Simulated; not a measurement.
# MgO: dynamical quadrupoles

Wanted: dynamical quadrupoles and the clamped-ion piezoelectric tensor of MgO. The cell was relaxed beforehand at this level; its volume lies 2.8 % under that of the starting entry.

Main program and level: unnamed code; DFT PBEsol, scalar-relativistic, plane waves, norm-conserving pseudopotentials.

**1. The structure**

It takes space group P-6m2 (No. 187, hexagonal). Conventional cell: a = 2.909 Å, b = 2.909 Å, c = 2.657 Å, α = 90.00°, β = 90.00°, γ = 120.00°. Mg has 6 O at 2.14 Å nearest. Nearest to O lie 6 Mg at 2.14 Å. Farther neighbours and most contacts between anions are not listed.

**2. Tighter thresholds**

The runs that follow take small differences, which need a base closer to rest than an ordinary relaxation gives.

The input, input.yaml:

```yaml
crystal:
  lattice:
    - [2.9088449017, -2.858e-07, 0.0]
    - [-1.4544222033, 2.5191337235, 0.0]
    - [0.0, 0.0, 2.6570001673]
  atoms:
    - { symbol: Mg, position: [0.0, 0.0, 0.0] }
    - { symbol: O, position: [0.3333333333, 0.6666666667, 0.5] }
kpoints:
  mp_grid: { grid: [9, 9, 8] }
hamiltonian:
  xc: pbesol
  pseudopotentials: { kind: nc }
scf:
  occupations: { method: fixed }
output:
  forces: true
  stress: true
  eigenvalues: true
relax:
  adjacent_minimum: "off"
  f_tol: 0.001
  max_steps: 60
  cell: { stress_tol: 0.01 }
```

Run with:

```
$ dft run input.yaml --threads 4 --pin off --max-ram 9216MiB --backend cpu --events-out ev --progress --plain --runs-dir out
```

Numbers of over 12 decimals in the logs are rounded to 6 here.

The program printed:

```text
Engine: dft, aarch64-unknown-linux-gnu
Pseudopotentials: kind: nc
Pseudopotential: Mg, nc, valence charge 10, recommended cutoff 1142.878222 eV (normal), Mg.nc.paw (PseudoDojo's, or run here from an input of PseudoDojo's)
Pseudopotential: O, nc, valence charge 6, recommended cutoff 1142.878222 eV (normal), O.nc.paw (PseudoDojo's, or run here from an input of PseudoDojo's)
Functional definition: PBEsol
  exchange = pbesol_x
  correlation = pbesol_c
Crystal: 2 atoms, lattice volume = 19.470 Å³
Basis set: ecut = 1142.878222 eV, 1695 PW (Γ), exchange–correlation on 72×72×60 points (8 copies of the dense FFT grid, shifted against one another)
Bands: 12, of which v1, the nominal top of the filled ones, is band 8 counted from 1 (7 counted from 0)
Symmetry: 12 space group operations
Space group: P-6m2 (ITA 187), of the structure as read, at distance tolerance 2.7e-5 Å
k-points: 60 of 648 (time reversal used)
Non-local potential: Mg, projectors of the file, l = 0: 2, l = 1: 2
Non-local potential: O, projectors of the file, l = 0: 2, l = 1: 2, l = 2: 1
Initial density: superposition of atomic densities (chi_scale 0.1, normalization cell, long waves kept (reshape's long-wave potential 0.00 eV rms))
Initial wavefunctions: pseudopotential atomic-orbital guess
Functional: x = pbesol(κ = 0.804, μ = 0.123457), c = pbesol(β = 0.046)
SCF iter   1: F=—  HF=-2065.339727 eV  |F-HF|=—  |Δ(HF+E_count)|=         —  Δρ=9.25e-2  dr2=7.77e-1  ethr=3.10e-3  ⟨swp⟩=5.3  Hψ=3789  notcnv=0  defer=117
preconditioner: auto → none  [insulator: Δε(μ)=3.074 eV  Ē_g=17.709 eV  n_scr=8 (ndim 8)  ℏωp=23.8 eV  f_vac=0.000  ε∞_Penn≈2.8]
SCF iter   2: F=—  HF=-2065.015322 eV  |F-HF|=—  |Δ(HF+E_count)|=   3.24e-1  Δρ=3.03e-2  dr2=9.93e-2  ethr=3.10e-3  ⟨swp⟩=2.3  Hψ=1704  notcnv=0  defer=116
SCF iter   3: F=—  HF=-2064.993318 eV  |F-HF|=—  |Δ(HF+E_count)|=   2.20e-2  Δρ=8.62e-3  dr2=4.96e-3  ethr=6.21e-4  ⟨swp⟩=2.2  Hψ=1220  notcnv=0  defer=119
SCF iter   4: F=—  HF=-2064.993904 eV  |F-HF|=—  |Δ(HF+E_count)|=   5.86e-4  Δρ=4.32e-3  dr2=2.81e-3  ethr=3.10e-5  ⟨swp⟩=2.5  Hψ=1113  notcnv=0  defer=120
SCF iter   5: F=—  HF=-2064.993276 eV  |F-HF|=—  |Δ(HF+E_count)|=   6.27e-4  Δρ=3.15e-4  dr2=5.99e-6  ethr=1.76e-5  ⟨swp⟩=2.1  Hψ=1015  notcnv=0  defer=120
SCF iter   6: F=—  HF=-2064.993107 eV  |F-HF|=—  |Δ(HF+E_count)|=   1.69e-4  Δρ=8.86e-5  dr2=3.70e-7  ethr=3.75e-8  ⟨swp⟩=2.2  Hψ=995  notcnv=0  defer=50
SCF iter   7: F=-2064.993107 eV  HF=-2064.993107 eV  |F-HF|=6.52e-10  |Δ(HF+E_count)|=   1.07e-7  Δρ=4.84e-6  dr2=1.25e-9  ethr=6.25e-10  ⟨swp⟩=7.4  Hψ=3884  notcnv=0
SCF 1 converged in 7 iterations: F = -2064.993107 eV  dr2 = 1.25e-9
relax step   1: F+E_penalty+E_count = -2064.99310698 eV  Δ(F+E_penalty+E_count) = +0.000e0 eV  max|allowed force component| = 3.643e-17 eV/Å  Δτ_max = 0.0000 Å  P = -0.036 GPa  Ω = 19.470 Å³  (7 SCF iters, dr2 threshold 1.00e-7 eV, accepted)
Crystal: 2 atoms, lattice volume = 19.468 Å³
Initial density: handed on by an earlier stage of this run
Initial wavefunctions: those handed on with the density
iter 1 solved again at ethr=2.22e-10 eV; its pass at ethr=3.10e-3 eV (dr2=3.55e-8 eV) is discarded
SCF iter   1: F=—  HF=-2064.993280 eV  |F-HF|=—  |Δ(HF+E_count)|=         —  Δρ=1.43e-5  dr2=2.76e-8  ethr=2.22e-10  ⟨swp⟩=2.0  Hψ=4309  notcnv=0
preconditioner: auto → none  [insulator: Δε(μ)=3.166 eV  Ē_g=17.848 eV  n_scr=8 (ndim 8)  ℏωp=23.8 eV  f_vac=0.000  ε∞_Penn≈2.8]
SCF iter   2: F=—  HF=-2064.993108 eV  |F-HF|=—  |Δ(HF+E_count)|=   1.72e-4  Δρ=6.16e-6  dr2=3.50e-9  ethr=1.72e-10  ⟨swp⟩=2.0  Hψ=1200  notcnv=0
SCF iter   3: F=-2064.993108 eV  HF=-2064.993108 eV  |F-HF|=2.88e-10  |Δ(HF+E_count)|=  1.14e-11  Δρ=3.10e-6  dr2=7.48e-10  ethr=2.12e-11  ⟨swp⟩=5.7  Hψ=3318  notcnv=0
SCF 2 converged in 3 iterations: F = -2064.993108 eV  dr2 = 7.48e-10
relax step   2: F+E_penalty+E_count = -2064.99310825 eV  Δ(F+E_penalty+E_count) = -1.269e-6 eV  max|allowed force component| = 4.452e-17 eV/Å  Δτ_max = 0.0000 Å  P = -0.020 GPa  Ω = 19.468 Å³  energy of the carried Pulay correction = +9.065e-7 eV  (3 SCF iters, dr2 threshold 3.39e-9 eV, accepted)
Crystal: 2 atoms, lattice volume = 19.465 Å³
iter 1 solved again at ethr=4.19e-10 eV; its pass at ethr=3.10e-3 eV (dr2=6.70e-8 eV) is discarded
SCF iter   1: F=—  HF=-2064.993282 eV  |F-HF|=—  |Δ(HF+E_count)|=         —  Δρ=1.89e-5  dr2=5.60e-8  ethr=4.19e-10  ⟨swp⟩=2.0  Hψ=4307  notcnv=0
preconditioner: auto → none  [insulator: Δε(μ)=3.167 eV  Ē_g=17.850 eV  n_scr=8 (ndim 8)  ℏωp=23.8 eV  f_vac=0.000  ε∞_Penn≈2.8]
SCF iter   2: F=—  HF=-2064.993110 eV  |F-HF|=—  |Δ(HF+E_count)|=   1.72e-4  Δρ=8.57e-6  dr2=7.43e-9  ethr=3.50e-10  ⟨swp⟩=2.0  Hψ=1200  notcnv=0
SCF iter   3: F=-2064.993110 eV  HF=-2064.993110 eV  |F-HF|=7.28e-11  |Δ(HF+E_count)|=   1.36e-9  Δρ=4.01e-6  dr2=1.44e-9  ethr=1.37e-11  ⟨swp⟩=6.0  Hψ=3423  notcnv=0
SCF 3 converged in 3 iterations: F = -2064.993110 eV  dr2 = 1.44e-9
relax step   3: F+E_penalty+E_count = -2064.99310960 eV  Δ(F+E_penalty+E_count) = -1.352e-6 eV  max|allowed force component| = 1.156e-18 eV/Å  Δτ_max = 0.0000 Å  P = +0.002 GPa  Ω = 19.465 Å³  energy of the carried Pulay correction = +2.090e-6 eV  (3 SCF iters, dr2 threshold 2.20e-9 eV, accepted)
Initial wavefunctions: pseudopotential atomic-orbital guess (no wavefunctions were taken with the density)
iter 1 solved again at ethr=2.80e-7 eV; its pass at ethr=3.10e-3 eV (dr2=4.48e-5 eV) is discarded
SCF iter   1: F=—  HF=-2064.993285 eV  |F-HF|=—  |Δ(HF+E_count)|=         —  Δρ=4.30e-6  dr2=1.48e-9  ethr=2.80e-7  ⟨swp⟩=4.2  Hψ=6051  notcnv=0  defer=120
eigensolver tolerance schedule: the retry pair's looser diagonalisation over-reported the residual by 30244.54 of it (diagonalisation noise at an unbounded share of the residual, at the tolerance the schedule requests for it); recorded, not acted on — ethr = c·dr2/N_el stays at c = 1.0e-1
SCF iter   2: F=—  HF=-2064.993107 eV  |F-HF|=—  |Δ(HF+E_count)|=   1.77e-4  Δρ=4.01e-6  dr2=3.98e-10  ethr=9.27e-12  ⟨swp⟩=3.5  Hψ=1664  notcnv=0  defer=117
SCF iter   3: F=—  HF=-2064.993107 eV  |F-HF|=—  |Δ(HF+E_count)|=  4.41e-11  Δρ=1.45e-6  dr2=5.35e-11  ethr=2.49e-12  ⟨swp⟩=1.9  Hψ=1016  notcnv=0  defer=117
SCF iter   4: F=—  HF=-2064.993107 eV  |F-HF|=—  |Δ(HF+E_count)|=  2.32e-11  Δρ=4.95e-7  dr2=3.51e-11  ethr=3.34e-13 (applied; sched 1.00e-12)  ⟨swp⟩=2.0  Hψ=925  notcnv=0  defer=117
SCF iter   5: F=-2064.993107 eV  HF=-2064.993107 eV  |F-HF|=0.00e0  |Δ(HF+E_count)|=  9.09e-12  Δρ=8.75e-8  dr2=3.78e-13  ethr=1.00e-12  ⟨swp⟩=7.5  Hψ=4217  notcnv=0
SCF 4 converged in 5 iterations: F = -2064.993107 eV  dr2 = 3.78e-13
relax step   4: F+E_penalty+E_count = -2064.99310733 eV  Δ(F+E_penalty+E_count) = +2.271e-6 eV  max|allowed force component| = 8.674e-18 eV/Å  Δτ_max = 0.0000 Å  P = +0.001 GPa  Ω = 19.465 Å³  stress off target by 7.55e-3 GPa  SCF on the basis re-selected at this cell (its energy is not comparable with the rows above)  (5 SCF iters)
basis re-selected at this cell: Δ(F+E_penalty+E_count) = +2.271e-6 eV, ΔP = -0.000 GPa vs the last step (what re-selecting the basis moved, of the pressure what is left beyond the Pulay correction that the steps carried, after the strain that the cell walked since its last selection, with what the two solves' SCF thresholds leave and, on support functions, any second-order correction that the steps lacked; it is no m [...]
SCF converged after 5 iterations
Free energy (F): -2064.993107 eV
Harris-Foulkes:  -2064.993107 eV  (|F-HF|=0.00e0)
Internal energy: -2064.993107 eV  (E = F + TS)
E sigma→0 (E₀):  -2064.993107 eV
Fermi energy:    8.073314 eV
--- Per-component energies (eV) ---
  E_band       = -301.847203
  E_kinetic    = 1228.299444
  E_local      = -1714.561026  (includes V_loc(G=0)·N_el)
  E_nonlocal   = -564.941016
  E_hartree    = 578.384338
  E_xc         = -327.256918
  E_vxc        = -407.413273  (∫ρ·V_xc dr)
  E_ewald      = -1264.917929
  E_smearing   = -0.000000  (= −TS)
  E_closure    = -0.000000  (closes the sum)
  Σ components = -2064.993107   (vs F -2064.993107, Δ=0.00e0)
--- Forces (eV/Å), atoms counted from 1 ---
  atom   1  Mg     0.00000000    -0.00000000     0.00000000
  atom   2  O      0.00000000    -0.00000000     0.00000000
  max |Σ_I F_I| component: 2.20e-17 eV/Å
--- Stress (GPa, compression-positive) ---
       -0.001934       0.000000       0.000000
        0.000000      -0.001934       0.000000
        0.000000       0.000000       0.007554
  P = ⅓ Tr σ = 0.0012 GPa (0.012 kbar)
--- Band table (eV; the first three rows and the last of 60) ---
  k-point 0: bands = [... 4 lower, -9.3808, 7.4669, 7.4669, 7.6560, 11.2401, 19.9964, 23.8497, 23.8497]
  k-point 1: bands = [... 4 lower, -9.2313, 6.5398, 7.5388, 7.5388, 12.0883, 20.1379, 24.0557, 24.0557]
  k-point 2: bands = [... 4 lower, -8.8414, 4.6489, 7.7180, 7.7180, 13.5316, 19.8516, 24.6493, 24.6493]
  k-point 59: bands = [... 4 lower, -7.3480, 4.4574, 5.5039, 5.5062, 14.3807, 18.8237, 21.7233, 22.9250]
--- Relaxed structure (3 steps of the walk, 3 accepted, 1 SCFs on fresh bases) ---
  F+E_penalty+E_count = -2064.99310733 eV   max|allowed force component| = 8.674e-18 eV/Å   (the final SCF, on the basis selected at the relaxed cell)
  cell:  # Å, volume = 19.4649 Å³
    - [2.908599, -2.857989355507987e-7, 0.0]
    - [-1.454299, 2.518921, 0.0]
    - [0.0, 0.0, 2.656770]
  atoms:
    - { symbol: Mg, position: [0.0, -3.7007434155248937e-17, 0.0] }
    - { symbol: O, position: [0.333333, 0.666667, 0.500000] }
```

Run time: 5.7 s. Hardware: 4 threads of Arm Neoverse V1, shared host; peak memory 0.36 GiB.

Little changed from the start: no atom moved by 0.005 Å and no cell edge by 0.1 %.

A gap read on the k-mesh alone can miss the band edges.

Numbers from this step:

```
free energy                         : -2064.9931 eV
pressure                            : 0.001228 GPa
energy per atom                     : -1032.4966 eV
volume per atom                     : 9.732 Å³/atom
VBM k                               : 0.3333, 0.3333, 0
CBM k                               : 0, 0, 0
gap on the ground-state mesh        : 3.167 eV
direct gap on the ground-state mesh : 3.584 eV
```

**3. Dynamical quadrupoles, k-mesh 9×9×8**

Beyond the dipole, a moving atom induces a quadrupole, which enters the long-range coupling of acoustic modes.

input.yaml, the sections that differ from step 2:

```yaml
crystal:
  lattice:
    - [2.9085993938, -2.858e-07, 0.0]
    - [-1.4542994494, 2.5189211074, 0.0]
    - [0.0, 0.0, 2.6567696513]
  atoms:
    - { symbol: Mg, position: [0.0, 0.0, 0.0] }
    - { symbol: O, position: [0.3333333333, 0.6666666667, 0.5] }
output:
  eigenvalues: true
phonons:
  method: dfpt
  dielectric: true
  rigid_motions: translations
  dynamical_quadrupoles: true
# kpoints, hamiltonian, scf: as in step 2
# relax: removed
```

The program printed:

```text
[...]
Crystal: 2 atoms, lattice volume = 19.465 Å³
Basis set: ecut = 1142.878222 eV, 1695 PW (Γ), exchange–correlation on 72×72×60 points (8 copies of the dense FFT grid, shifted against one another)
Bands: 12, of which v1, the nominal top of the filled ones, is band 8 counted from 1 (7 counted from 0)
Symmetry: 12 space group operations
k-points: 185 of 648 (irreducible under 2 space group operations, time reversal used)
[...]
SCF iter   1: F=—  HF=-2065.339578 eV  |F-HF|=—  |Δ(HF+E_count)|=         —  Δρ=9.25e-2  dr2=7.77e-1  ethr=3.10e-3  ⟨swp⟩=5.4  Hψ=11710  notcnv=0  defer=366
[...]
SCF iter   8: F=-2064.993107 eV  HF=-2064.993107 eV  |F-HF|=3.64e-12  |Δ(HF+E_count)|=   1.36e-9  Δρ=5.07e-7  dr2=7.52e-12  ethr=1.00e-12  ⟨swp⟩=8.8  Hψ=13481  notcnv=0
SCF 1 converged in 8 iterations: F = -2064.993107 eV  dr2 = 7.52e-12
NSCF: frozen V_eff on 4 k-points
[...]
DFPT response loops at q = (0, 0, 0) (fractional): preconditioner auto → none (the input reference at scf.mixing.eps_inf says where Resta's filter doesn't serve); β = 0.50; Anderson in place of MSR1; while a model of the screening serves, it and β = 1 on shorter waves in the place of filter and β
DFPT response loops at Γ: preconditioner auto → none (the input reference at scf.mixing.eps_inf says where Resta's filter doesn't serve); β = 0.50; Broyden in place of MSR1
WARN: field response: the 9×9×8 k-mesh looks too coarse for the field response at k = (0.0000, 0.0000, 0.0000), direct gap 3.584 eV: take ε∞, Z* and everything formed from them as unconverged in the mesh. The response there varies over an interband length of 1.65 Å as this mesh's differences read it, which a coarse mesh reads short; the mesh's real-space period, 21.3 Å, is under 14 times that, 23.1 Å: field_mesh: auto, beside no phonons.dynamical_quadrupoles, solves it inside a basis that this mesh spans and, under method: fd, where it gets none, on a denser mesh; else type a denser kpoints.mp_grid, and compare
phonons.dynamical_quadrupoles, q = [0.0169, -0.0030, 0.0096]: solved on the whole k mesh, with every displacement of the atoms that it solves, because it does not carry the k mesh onto itself
[...]
SCF converged after 8 iterations
Free energy (F): -2064.993107 eV
[...]
Internal energy: -2064.993107 eV  (E = F + TS)
E sigma→0 (E₀):  -2064.993107 eV
Fermi energy:    8.073314 eV
[...]
--- Band table (eV; the first three rows and the last of 185) ---
  k-point 0: bands = [... 4 lower, -9.3808, 7.4669, 7.4669, 7.6560, 11.2401, 19.9964, 23.8497, 23.8497]
  k-point 1: bands = [... 4 lower, -9.2313, 6.5398, 7.5388, 7.5388, 12.0883, 20.1379, 24.0557, 24.0557]
  k-point 2: bands = [... 4 lower, -8.8414, 4.6489, 7.7180, 7.7180, 13.5316, 19.8516, 24.6493, 24.6493]
  k-point 184: bands = [... 4 lower, -7.5378, 4.0177, 5.2968, 6.7149, 14.6031, 20.6824, 20.6901, 22.3423]
--- Phonons (Γ-DFPT): 4 representative perturbations + reference (Σ response iterations 16) ---
  k mesh reduced under 2 symmetry operations, with k and −k counted as one. Each operation leaves every solved perturbation unchanged. A smaller set is not considered because the run solves the response to a homogeneous field
  ASR residual: 1.007e-2 → 0.000e0 eV/Å²; symmetrization residual: 1.513e-5 eV/Å²
  ASR residual per site (eV/Å²): 1.01e-2 1.38e-4
  Γ frequencies (cm⁻¹): 0.00 0.00 0.00 327.32 327.32 336.49
  ε∞ (high-frequency dielectric tensor):
        3.430489     0.000000     0.000000
        0.000000     3.430489     0.000000
        0.000000     0.000000     3.495140
  ε⁰ (static dielectric tensor: ions relaxed, cell fixed):
       13.083800     0.000000     0.000000
        0.000000    13.083800     0.000000
        0.000000     0.000000    13.767218
  ε⁰ − ε∞ (ionic part):
        9.653312     0.000000     0.000000
        0.000000     9.653312     0.000000
        0.000000     0.000000    10.272078
  softest optical mode at Γ: 327.32 cm⁻¹; the repairs (sum rule, projections) moved no ω² at Γ by more than (10.69 cm⁻¹)²
  Born effective charges Z* (e; rows j = field, columns β = displacement):
    site 0:
         1.98676    0.00000    0.00000
         0.00000    1.98676    0.00000
         0.00000    0.00000    2.10687
    site 1:
        -1.98676   -0.00000    0.00000
        -0.00000   -1.98676    0.00000
         0.00000    0.00000   -2.10687
  Z* charge neutrality: 1.504e-4 e pre-enforcement
  k-mesh period / interband length: 21.3 Å / 1.65 Å = 12.88 at k = (0.0000, 0.0000, 0.0000), direct gap 3.584 eV — UNDER 14: by this measure the k-mesh is too coarse for the response
  optical modes at Γ without the LO–TO term, one row a degenerate level:
      ω (cm⁻¹)  modes    IR ((D/Å)²/amu)
        327.32      2            18.8774
        336.49      1            10.6144
  optical modes at Γ + LO–TO along q̂ = [1.0000, 0.0000, 0.0000]:
      ω (cm⁻¹)  modes    IR ((D/Å)²/amu)
        327.32      1             9.4387
        336.49      1            10.6144
        639.24      1             9.4387
  optical modes at Γ + LO–TO along q̂ = [0.0000, 1.0000, 0.0000]:
      ω (cm⁻¹)  modes    IR ((D/Å)²/amu)
        327.32      1             9.4387
        336.49      1            10.6144
        639.24      1             9.4387
  optical modes at Γ + LO–TO along q̂ = [0.0000, 0.0000, 1.0000]:
      ω (cm⁻¹)  modes    IR ((D/Å)²/amu)
        327.32      2            18.8774
        667.83      1            10.6144
  Dynamical quadrupoles Q (e·Å), at zero macroscopic field:
    site 0          xx        yy        zz        yz        xz        xy
      x        -0.0000    0.0000    0.0000    0.0000    0.0000   -0.7106
      y        -0.7106    0.7106    0.0000   -0.0000    0.0000    0.0000
      z         0.0000    0.0000    0.0000    0.0000    0.0000    0.0000
    site 1          xx        yy        zz        yz        xz        xy
      x         0.0000   -0.0000    0.0000   -0.0000   -0.0000    0.0028
      y         0.0028   -0.0028    0.0000    0.0000   -0.0000   -0.0000
      z         0.0000    0.0000    0.0000    0.0000    0.0000    0.0000
  Q's dependence on the step in q: 6.12e-5 e·Å; a scale of what the loops' stops leave: 8.11e-5 e·Å; fit residual: 8.28e-6 e·Å
  Born charges from the same solves miss those of the field response on the same k-mesh (before the sum rule is enforced) by 2.72e-3 e
  Clamped-ion proper piezoelectric tensor, from the sum of Q over the cell (C/m²):
                    xx        yy        zz        yz        xz        xy
      x        0.00000  -0.00000   0.00000   0.00000   0.00000   0.29129
      y        0.29129  -0.29129   0.00000   0.00000   0.00000  -0.00000
      z       -0.00000   0.00000   0.00000   0.00000   0.00000  -0.00000
```

Wall time 6.3 min (4 threads); peak memory 3.9 GiB; 24 min of CPU time.

The column dr2 measures how far the density is from self-consistency, as an energy; F and HF (Harris–Foulkes) agree once it is small.

This step gave:

```
Γ frequencies : 0, 0, 0, 327.3, 327.3, 336.5 cm⁻¹ (negative: imaginary), no LO-TO term
point group   : -6m2
```

ε∞:

```
3.43 0.00 0.00
0.00 3.43 0.00
0.00 0.00 3.50
```

Born charge (rows field, columns displacement) (e), principal values of the symmetric part by kind of site:

```tsv
atom	atoms with these values	low	middle	high	mean
Mg1	1	1.99	1.99	2.11	2.03
O2	1	-2.11	-1.99	-1.99	-2.03
```

In full for Mg1:

```
1.99 0.00 0.00
0.00 1.99 0.00
0.00 0.00 2.11
```

ε₀ (ions relaxed, fixed cell):

```
13.08  0.00  0.00
 0.00 13.08  0.00
 0.00  0.00 13.77
```

No LO-TO term; unit eigenvectors of the mass-weighted matrix. Modes at Γ, with each element's share of the kinetic energy:

```tsv
mode	frequency (cm⁻¹)	symmetry	Mg %	O %
1	0.0	-	60	40
2	0.0	-	60	40
3	0.0	-	60	40
4	327.3	E'	40	60
5	327.3	E'	40	60
6	336.5	A2''	40	60
```

Displacements in mode 4 (327.3 cm⁻¹), the largest set to 1:
```
Mg1  0.00 -0.66  0.00
O2   0.00  1.00  0.00
```

Displacements in mode 6 (336.5 cm⁻¹), the largest set to 1:
```
Mg1  0.00  0.00 -0.66
O2   0.00  0.00  1.00
```

Transverse modes. Infrared lines, with heights relative to the strongest:

```tsv
position (cm⁻¹)	label	IR intensity ((D/A)^2/amu), degenerate modes summed, relative
327	E'	100
336	A2''	56
```

Lorentz oscillators from the run's modes, damping 2 % of each frequency (typed, at least 3 cm⁻¹). Table of reflectivity by wavenumber; read off at these points:

```tsv
wavenumber (cm⁻¹)	E along x	E along z
20.0	0.322	0.332
40.0	0.323	0.333
60.0	0.326	0.336
80.0	0.330	0.339
100.0	0.335	0.344
120.0	0.342	0.351
140.0	0.351	0.359
160.0	0.361	0.369
180.0	0.375	0.381
200.0	0.391	0.396
220.0	0.413	0.416
240.0	0.439	0.440
260.0	0.475	0.472
280.0	0.526	0.514
300.0	0.604	0.577
320.0	0.761	0.683
340.0	0.952	0.919
360.0	0.967	0.963
380.0	0.971	0.97
400.0	0.972	0.973
420.0	0.972	0.974
435.7	0.972	0.974
440.0	0.972	0.973
443.5	0.972	0.973
460.0	0.97	0.973
480.0	0.968	0.971
500.0	0.966	0.970
520.0	0.961	0.966
540.0	0.955	0.962
560.0	0.947	0.957
580.0	0.933	0.950
```

Quadrupole components over 0.05 e·Å (displacement β, moment γδ):

```tsv
atom	β	γδ	Q (e·Å)
Mg1	x	xy	-0.71
Mg1	y	xx	-0.71
Mg1	y	yy	0.71
```

The principal values of the ε∞ are 3.43, 3.43 and 3.50. Mean Born charge (rows field, columns displacement): Mg1 2.03, O2 -2.03 e.

(Part 1 of 2 ends here.)

[Launcher and loader lines and one remark on files are left out of these logs.]

[Logs are printed without paths, hosts, clocks, repeated set-up lines and the standing remarks that a program may print on its own settings, such as how far it seeks lower states.]

[Hosts, paths, dates, database ids (printed as entryN), source tags and the programs' standing remarks are cut or masked in the printed files.]
